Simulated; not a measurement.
## LiTaO3 (R3c): band gap by G0W0 on HSE06

How far does one-shot GW move the HSE06 gap of LiTaO3 (R3c)?

Method: HSE06, then G0W0 on it, plane waves, PAW, in the unnamed code.

## (1) Set-up

It takes space group R3c (No. 161, trigonal). Conventional cell: a = 5.154 Å, b = 5.154 Å, c = 13.783 Å, α = 90.00°, β = 90.00°, γ = 120.00°. Nearest to Li lie 6 O at 2.04 to 2.31 Å. Nearest to Ta lie 6 O at 1.91 to 2.07 Å. O has 2 Ta at 1.91 to 2.07 Å and 2 Li at 2.04 to 2.31 Å nearest. Farther neighbours and most contacts between anions are not listed.

The cell and positions come from the Crystallography Open Database and are kept as given unless a step says otherwise. Spin-orbit coupling is left out unless a step names it. The default PAW set here is soft_2. Its files were made with PBE.

## (2) HSE06 levels on the mesh and at listed points

HSE06 mixes in a quarter of exact exchange at short range.

This step: DFT, HSE06, plane waves, PAW.

Contents of input.yaml:

```yaml
crystal:
  lattice:
    - [2.577, 1.4878316437, 4.5943333333]
    - [-2.577, 1.4878316437, 4.5943333333]
    - [0.0, -2.9756632874, 4.5943333333]
  atoms:
    - { symbol: Li, position: [0.2808, 0.2808, 0.2808] }
    - { symbol: Li, position: [0.7808, 0.7808, 0.7808] }
    - { symbol: Ta, position: [0.0009, 0.0009, 0.0009] }
    - { symbol: Ta, position: [0.5009, 0.5009, 0.5009] }
    - { symbol: O, position: [0.11927, 0.3637, 0.72643] }
    - { symbol: O, position: [0.72643, 0.11927, 0.3637] }
    - { symbol: O, position: [0.3637, 0.72643, 0.11927] }
    - { symbol: O, position: [0.22643, 0.8637, 0.61927] }
    - { symbol: O, position: [0.8637, 0.61927, 0.22643] }
    - { symbol: O, position: [0.61927, 0.22643, 0.8637] }
kpoints:
  mp_grid: { grid: [4, 4, 4] }
  band_path:
    path:
      - [0.0, 0.0, 0.0]
      - [-0.5, -0.5, -0.5]
      - [-0.5, -0.23658182, -0.76341818]
      - [-0.23658182, 0.23658182, -0.5]
      - [0.0, 0.0, -0.5]
      - [0.0, 0.36829091, -0.36829091]
      - [-0.36829091, 0.0, -0.63170909]
      - [-0.5, 0.0, -0.5]
      - [-0.15, -0.15, -0.15]
    npoints: 1
hamiltonian:
  xc: hse06
scf:
  occupations: { method: fixed }
  n_extra_bands: 7
output:
  eigenvalues: true
```

Started as:

```console
dft run input.yaml --threads 3 --pin off --max-ram 92160MiB --backend cuda --events-out ev --progress --plain --runs-dir out --devices 1 --max-vram 13GiB  # rebuilt from the run's record
```

Numbers of over 12 decimals in the logs are rounded to 6 here.

What it wrote:

```text
scf.n_extra_bands = 7 over 34 filled bands (N_el = 68.0): the run solves 41 bands
GPUs: using 1 of 1 available (devices: 1).
Engine: dft, x86_64-unknown-linux-gnu
Pseudopotentials: kind: paw
Pseudopotential: Li, paw, valence charge 3, recommended cutoff 420 eV (normal), Li.paw
Pseudopotential: Ta, paw, valence charge 13, recommended cutoff 420 eV (normal), Ta.paw
Pseudopotential: O, paw, valence charge 6, recommended cutoff 420 eV (normal), O.paw
Functional definition: HSE06
  parameter a = 0.25
  parameter omega = 0.11/bohr
  exchange = pbe_x - a*pbe_x_sr(omega) + a*exact_x_sr(omega)
  correlation = pbe_c
davidson cushion auto → on  (no smearing: the cushion is to keep the highest requested band from converging to the state above it; pin scf.eigensolver.cushion to override)
device memory: the entry about to start is reckoned to put 2.3 GiB on a device that reports 54.3 GiB free (of which the cap on the GPU budget leaves the run 13.0 GiB)
GPU FFT provider: cuFFT
GPU libraries: cuBLAS 13.8.2, cuFFT 12.4.0, cuSOLVER 12.3.4
Crystal: 10 atoms, lattice volume = 105.692 Å³
Basis set: ecut = 420 eV, 2079 PW (Γ)
Bands: 41, of which v1, the nominal top of the filled ones, is band 34 counted from 1 (33 counted from 0)
Symmetry: 6 space group operations
Space group: R3c (ITA 161), of the structure as read, at distance tolerance 4.7e-5 Å
k-points: 13 of 64 (time reversal used)
Non-local potential: Li, projectors of the file, l = 0: 3, l = 1: 2, l = 2: 1
Non-local potential: Ta, projectors of the file, l = 0: 3, l = 1: 2, l = 2: 2, l = 3: 1
Non-local potential: O, projectors of the file, l = 0: 2, l = 1: 2, l = 2: 1
PAW form: soft (Blöchl's): semilocal exchange-correlation on the pseudo side does not see the compensation charge
PAW frozen core: Ta, regenerated for the run's functional, and the local potential with it (the file was generated under x = pbe(κ = 0.804, μ = 0.219515), c = pbe(β = 0.066725))
PAW frozen core: O, regenerated for the run's functional, and the local potential with it (the file was generated under x = pbe(κ = 0.804, μ = 0.219515), c = pbe(β = 0.066725))
PAW one-centre angular grid: Li, 110 points (default); XC on 96 Gauss nodes
PAW one-centre angular grid: Ta, 590 points (default); XC on 64 Gauss nodes
PAW one-centre angular grid: O, 110 points (default); XC on 96 Gauss nodes
Initial density: superposition of atomic densities (neutral atoms: chi_scale 0, normalization atom), corrected by the library's trained network
Initial wavefunctions: pseudopotential atomic-orbital guess
GPU buffer pool allocated for 64000 grid points (all kernels)
GPU transforms: local potential and band sums: pruned to the plane-wave sphere, on 40×40×40
Functional: x = pbe(κ = 0.804, μ = 0.219515), c = pbe(β = 0.066725), warm-up for x = pbe(κ = 0.804, μ = 0.219515) + 0.25 (exact − pbe) at short range (hse, ω = 0.207870 Å⁻¹), c = pbe(β = 0.066725); HSE06 as pw.x's `hse` composes it (authors' and Libxc's form: `xc: wpbeh`)
SCF iter   1: F=—  HF=-23690.714364 eV  |F-HF|=—  |Δ(HF+E_count)|=         —  Δρ=4.18e-3  dr2=2.18e-2  ethr=1.77e-3  ⟨swp⟩=6.1  Hψ=2382  notcnv=0
preconditioner: auto → none  [insulator: Δε(μ)=4.045 eV  Ē_g=11.484 eV  n_scr=26 (ndim 8)  ℏωp=25.0 eV  f_vac=0.018]
SCF iter   2: F=—  HF=-23690.716455 eV  |F-HF|=—  |Δ(HF+E_count)|=   2.09e-3  Δρ=3.92e-3  dr2=1.54e-2  ethr=3.20e-5  ⟨swp⟩=4.8  Hψ=1774  notcnv=0  defer=1
iter 3 solved again at ethr=3.30e-7 eV; its pass at ethr=2.26e-5 eV (dr2=2.24e-4 eV) is discarded
SCF iter   3: F=-23690.713410 eV  HF=-23690.713092 eV  |F-HF|=3.18e-4  |Δ(HF+E_count)|=   3.36e-3  Δρ=7.82e-4  dr2=2.33e-4  ethr=3.30e-7  ⟨swp⟩=3.7  Hψ=2771  notcnv=0
SCF 1 stopped early in 3 iterations: F = -23690.713410 eV  dr2 = 2.33e-4
  greatest PAW one-centre occupation: 1.000 electrons in one spin orbital (limit 2), on the Li atom at site 1 (counted from 0), in its partial waves of l = 0
device memory: the entry about to start is reckoned to put 3.0 GiB on a device that reports 54.3 GiB free (of which the cap on the GPU budget leaves the run 13.0 GiB)
GPU FFT provider: cuFFT
GPU libraries: cuBLAS 13.8.2, cuFFT 12.4.0, cuSOLVER 12.3.4
Initial density: handed on by an earlier stage of this run
Initial wavefunctions: those handed on with the density
GPU buffer pool allocated for 64000 grid points (all kernels)
GPU transforms: local potential and band sums: pruned to the plane-wave sphere, on 40×40×40
Functional: x = pbe(κ = 0.804, μ = 0.219515) + 0.25 (exact − pbe) at short range (hse, ω = 0.207870 Å⁻¹), c = pbe(β = 0.066725); HSE06 as pw.x's `hse` composes it (authors' and Libxc's form: `xc: wpbeh`)
Exchange kernel: α = 0.2500, screened, ω = 0.2079 Å⁻¹, Wigner–Seitz truncation, v(0) = 1045.3673 eV·Å³, q-mesh 4×4×4, nearest image of the exchange supercell L = 20.62 Å, pair-density grid 24×24×24, without the augmentation charges, whose exchange is taken in its separable form by FFT convolution over the k-point mesh (sized by the pseudopotential files, 30×30×32 at the most), smooth part of the exact exchange by density-matrix convolution in up to 2.84 GiB of GPU memory as planned if the GPU has room (build and FFT work areas not counted)
Frozen-core exchange: fock
SCF iter   1: F=—  HF=-23691.089311 eV  |F-HF|=—  |Δ(HF+E_count)|=         —  Δρ=1.31e-2  dr2=2.97e-1  ethr=3.42e-6  ⟨swp⟩=6.6  Hψ=2688  notcnv=0
preconditioner: auto → none  [insulator: Δε(μ)=5.768 eV  Ē_g=13.784 eV  n_scr=26 (ndim 8)  ℏωp=25.0 eV  f_vac=0.018]
SCF iter   2: F=—  HF=-23691.012187 eV  |F-HF|=—  |Δ(HF+E_count)|=   7.71e-2  Δρ=1.02e-2  dr2=9.15e-2  ethr=3.42e-6  ⟨swp⟩=5.1  Hψ=2335  notcnv=0
SCF iter   3: F=—  HF=-23690.993360 eV  |F-HF|=—  |Δ(HF+E_count)|=   1.88e-2  Δρ=2.55e-3  dr2=7.87e-3  ethr=3.42e-6  ⟨swp⟩=4.0  Hψ=2013  notcnv=0
SCF iter   4: F=—  HF=-23691.022564 eV  |F-HF|=—  |Δ(HF+E_count)|=   2.92e-2  Δρ=1.92e-3  dr2=4.51e-3  ethr=3.42e-6  ⟨swp⟩=3.7  Hψ=1676  notcnv=0
SCF iter   5: F=—  HF=-23691.021283 eV  |F-HF|=—  |Δ(HF+E_count)|=   1.28e-3  Δρ=4.89e-4  dr2=1.48e-4  ethr=3.42e-6  ⟨swp⟩=3.0  Hψ=1336  notcnv=0
SCF iter   6: F=-23691.021543 eV  HF=-23691.021553 eV  |F-HF|=9.83e-6  |Δ(HF+E_count)|=   2.70e-4  Δρ=1.47e-4  dr2=1.80e-5  ethr=1.73e-7  ⟨swp⟩=4.2  Hψ=1713  notcnv=0
SCF 2 stopped early in 6 iterations: F = -23691.021543 eV  dr2 = 1.80e-5
  greatest PAW one-centre occupation: 0.999 electrons in one spin orbital (limit 2), on the Li atom at site 1 (counted from 0), in its partial waves of l = 0
hybrid outer 1: dexx = +3.308e-2 eV, tail = 7.46e-5 eV
GPU FFT provider: cuFFT
GPU libraries: cuBLAS 13.8.2, cuFFT 12.4.0, cuSOLVER 12.3.4
GPU buffer pool allocated for 64000 grid points (all kernels)
GPU transforms: local potential and band sums: pruned to the plane-wave sphere, on 40×40×40
Exchange kernel: α = 0.2500, screened, ω = 0.2079 Å⁻¹, Wigner–Seitz truncation, v(0) = 1045.3673 eV·Å³, q-mesh 4×4×4, nearest image of the exchange supercell L = 20.62 Å, pair-density grid 24×24×24, without the augmentation charges, whose exchange is taken in its separable form by FFT convolution over the k-point mesh (sized by the pseudopotential files, 30×30×32 at the most), smooth part of the exact exchange by density-matrix convolution in up to 2.84 GiB of GPU memory as planned if the GPU has room (build and FFT work areas not counted)
Frozen-core exchange: fock
SCF iter   1: F=—  HF=-23691.021073 eV  |F-HF|=—  |Δ(HF+E_count)|=         —  Δρ=4.21e-5  dr2=8.27e-7  ethr=5.49e-7  ⟨swp⟩=3.2  Hψ=1207  notcnv=0
preconditioner: auto → none  [insulator: Δε(μ)=5.433 eV  Ē_g=13.538 eV  n_scr=26 (ndim 8)  ℏωp=25.0 eV  f_vac=0.021]
SCF iter   2: F=—  HF=-23691.021076 eV  |F-HF|=—  |Δ(HF+E_count)|=   2.49e-6  Δρ=3.04e-5  dr2=6.43e-7  ethr=8.89e-10  ⟨swp⟩=5.5  Hψ=2222  notcnv=0  defer=4
iter 3 solved again at ethr=4.94e-11 eV; its pass at ethr=8.89e-10 eV (dr2=3.36e-8 eV) is discarded
SCF iter   3: F=-23691.021075 eV  HF=-23691.021075 eV  |F-HF|=1.38e-8  |Δ(HF+E_count)|=   2.04e-7  Δρ=1.07e-5  dr2=3.89e-8  ethr=4.94e-11  ⟨swp⟩=2.6  Hψ=2475  notcnv=0
SCF 3 converged in 3 iterations: F = -23691.021075 eV  dr2 = 3.89e-8
hybrid outer 2: dexx = +1.805e-6 eV, tail = 1.04e-7 eV, Δε = 2.55e-3 eV (about 1.17e-4 eV left of the loop's levels)
device memory: the entry about to start is reckoned to put 0.9 GiB on a device that reports 54.2 GiB free (of which the cap on the GPU budget leaves the run 13.0 GiB)
NSCF: frozen V_eff on 9 k-points
hybrid SCF converged: 2 outer / 9 inner (+3 warm-up), last move |dexx| = 1.81e-6 eV, tail = 1.04e-7 eV
Stability not checked: this state was not tested for a lower state beside it, because the functional holds exact exchange (a hybrid, or Hartree-Fock), whose exchange loop this test does not read (fock_operator; see scf.lower_state_search)
Free energy (F): -23691.021076 eV
Frozen-core exchange: fock
Harris-Foulkes:  -23691.021076 eV  (|F-HF|=1.38e-8)
Internal energy: -23691.021076 eV  (E = F + TS)
E sigma→0 (E₀):  -23691.021076 eV
Fermi energy:    6.559922 eV
--- Per-component energies (eV) ---
  E_band       = -733.282971
  E_kinetic    = 1827.924401
  E_local      = -3980.397239  (includes V_loc(G=0)·N_el)
  E_nonlocal   = 247.004042
  E_hartree    = 1392.047594
  E_xc         = -721.340915
  E_vxc        = -795.960641  (∫ρ·V_xc dr)
  E_exx        = -212.155458  (= α·E_x^exact, valence–valence)
  E_paw        = -17752.827683  (= ΣΔE_a)
  E_vpaw       = -391.650931  (= ΣTr[D̂ρ^β])
  E_aug_tail   = 0.015068  (compensation charges beyond the density's cutoff)
  E_ewald      = -4484.424955
  E_core_change = -6.865931  (= ΣΔE_core)
  E_smearing   = -0.000000  (= −TS)
  E_closure    = -0.000000  (closes the sum)
  Σ components = -23691.021076   (vs F -23691.021076, Δ=-3.64e-12)
--- Band table (eV; the first three rows and the last of 13) ---
  k-point 0: bands = [... 30 lower, 6.0423, 6.2149, 6.5599, 6.5599, 11.9934, 11.9934, 12.3469, 14.1934, ... 3 higher]
  k-point 1: bands = [... 30 lower, 6.1349, 6.1979, 6.3775, 6.4946, 12.2718, 12.3235, 12.7529, 14.1094, ... 3 higher]
  k-point 2: bands = [... 30 lower, 6.1943, 6.1943, 6.3135, 6.3135, 12.8293, 12.8293, 13.5555, 13.5555, ... 3 higher]
  k-point 12: bands = [... 30 lower, 6.2519, 6.2519, 6.2519, 6.2519, 13.4647, 13.4647, 13.7784, 13.7784, ... 3 higher]
```

The job ended after 26 s (1 × NVIDIA H100 80GB HBM3 (shared by 6 runs) with 3 threads of AMD EPYC 7R13 (Zen 3), shared host; peak memory 1.5 GiB; 56 s of CPU time).

The column dr2 measures how far the density is from self-consistency, as an energy; F and HF (Harris–Foulkes) agree once it is small.

Numbers from this step:

| Item | Value |
| --- | --- |
| gap | 5.414 eV |
| valence top at | k = (-0.150, -0.150, -0.150) |
| conduction bottom at | Γ |
| least direct gap | 5.433 eV |
| exact-exchange fraction | 0.25 |

Over mesh and listed points the gap is 5.414 eV, from k = (-0.150, -0.150, -0.150) to k = Γ. The least direct gap found is 5.433 eV, at k = Γ. On the 4×4×4 mesh alone the same run gives 5.433 eV, so that mesh misses an edge of HSE06: 5.433 − 5.414 = +0.019 eV.

(Continued in part 2 of 2.)

[Paths, hosts, dates, memory and timing lines, banners, echoed tables and standing remarks are left out of the program output.]

[Logs are printed without paths, hosts, clocks, repeated set-up lines and the standing remarks that a program may print on its own settings, such as how far it seeks lower states.]

[Runs of the session that timed out or met a known fault of the program may be left out.]

[Cells called generated may have been cut or substituted from an entry of the Crystallography Open Database or the Materials Project.]

[Hosts, paths, dates, database ids (printed as entryN), source tags and the programs' standing remarks are cut or masked in the printed files.]

[Where an RPA ε∞ is given, it is that of the G0W0 mesh and is not shown converged in it. Names of k-points follow the symmetry that the program found, which can be lower than the space group named. Band edges on a path are those of the sampled points; other points can move an edge, and change direct to indirect where valleys lie close.]

[Hybrid gaps are those of their k-mesh and are not shown converged in it.]
